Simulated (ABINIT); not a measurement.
## BN (scaled on purpose to 1.08 of the tabulated volume): shift of the fundamental gap against temperature, fitted and tested on a withheld row

System: BN (scaled on purpose to 1.08 of the tabulated volume), 1 B and 1 N in the cell, space group F-43m. Cell as run: a = 2.631, b = 2.631, c = 2.631 Å, angles 60.0, 60.0, 60.0°, 2 atoms.

Method: DFT LDA, scalar-relativistic, plane waves, PseudoDojo norm-conserving pseudopotentials (ABINIT 10.8.3). Settings shared by all rows: cutoff 42 Ha, 24×24×24 k-mesh, fixed occupations, 4×4×4 q-mesh, fine mesh 24×24×24, 14 bands, sternheimer 1, zcut 0.01 eV, froehlich correction on. The Fröhlich pole makes the plain sum converge as a + b/N at large N. The last two meshes, N = 16 and 24, extrapolate to a = -404 meV, against -414 meV with the analytic term on the densest mesh; coarser meshes do not yet follow the law. Without the analytic Fröhlich term at the zone centre the densest mesh gives -364 meV against -414 meV with it. The difference is the size of the analytic term on this mesh.

Non-adiabatic Allen-Heine-Cardona theory, fixed cell.

Results; the value marked ? is withheld:

```csv
temperature (K),shift of the fundamental gap (meV)
0,-414
100,-414
200,-418
300,?
400,-447
500,-474
600,-507
700,-544
800,-586
```

**Question.** What shift of the fundamental gap should the row at temperature = 300 K hold? Fit a suitable law to the other rows.

**Law.** In a one-oscillator model the gap shift follows the Bose–Einstein number n = 1/(exp(Θ/T) − 1). A scan over Θ on the fitted rows gives the least misfit at Θ = 1200 K, and the rest is a straight line in n. In symbols, ΔE = c0 + c1 n, with shift of the fundamental gap in meV.

**Fit.** Least squares on 8 rows: the means are 0.102256 for n and -475.5 for the value; the sums about the means are Sxx = 0.0842954 and Sxy = -49.928. So c1 = Sxy/Sxx = -592.3 and c0 = -475.5 − c1 × 0.102256 = -414.93.

| temperature (K) | n | computed | fit | computed − fit |
| --- | --- | --- | --- | --- |
| 0 | 0 | -414 | -414.9 | 0.9 |
| 100 | 6.144e-6 | -414 | -414.9 | 0.9 |
| 200 | 0.0024849 | -418 | -416.4 | -1.6 |
| 400 | 0.052396 | -447 | -446.0 | -1.0 |
| 500 | 0.099769 | -474 | -474.0 | 0.0 |
| 600 | 0.15652 | -507 | -507.6 | 0.6 |
| 700 | 0.21965 | -544 | -545.0 | 1.0 |
| 800 | 0.28722 | -586 | -585.1 | -0.9 |

An adiabatic single oscillator would have c0 = c1/2 = -296 meV; the fit has c0 = -415 meV. The two need not agree: several modes take part, and in a polar crystal a non-adiabatic part adds to the shift at all temperatures.

**Prediction.** At temperature = 300 K, n = 0.018657, so the law predicts -426.0 meV. The computed value is -427 meV, 1.0 below the prediction (0.2 % of it). The row lies between fitted rows, so this is an interpolation. The miss is about equal to the rms residual of the fit, 1.0.

Measured cost of this study's runs, whether or not they are used above (ABINIT, LDA, BN, 2 atoms, cutoff 42 Ha, q-mesh 4×4×4), all on 5 MPI ranks of Intel Xeon at 2.80GHz (Skylake/Cascade Lake), shared host:

| run | k-mesh | dense mesh | wall time |
| --- | --- | --- | --- |
| phonons and first-order potentials by linear response | 8×8×8 | – | 11 min |
| electron-phonon self-energy | 24×24×24 | 24×24×24 | 65 s |

Each time is that of one step. Some steps read the files of earlier runs, which need not all be listed here.

[Launcher and loader lines and one remark on files are left out of these logs.]

[Logs are printed without paths, hosts, clocks, repeated set-up lines and the standing remarks that a program may print on its own settings, such as how far it seeks lower states.]

[Hosts, paths, dates, database ids (printed as entryN), source tags and the programs' standing remarks are cut or masked in the printed files.]
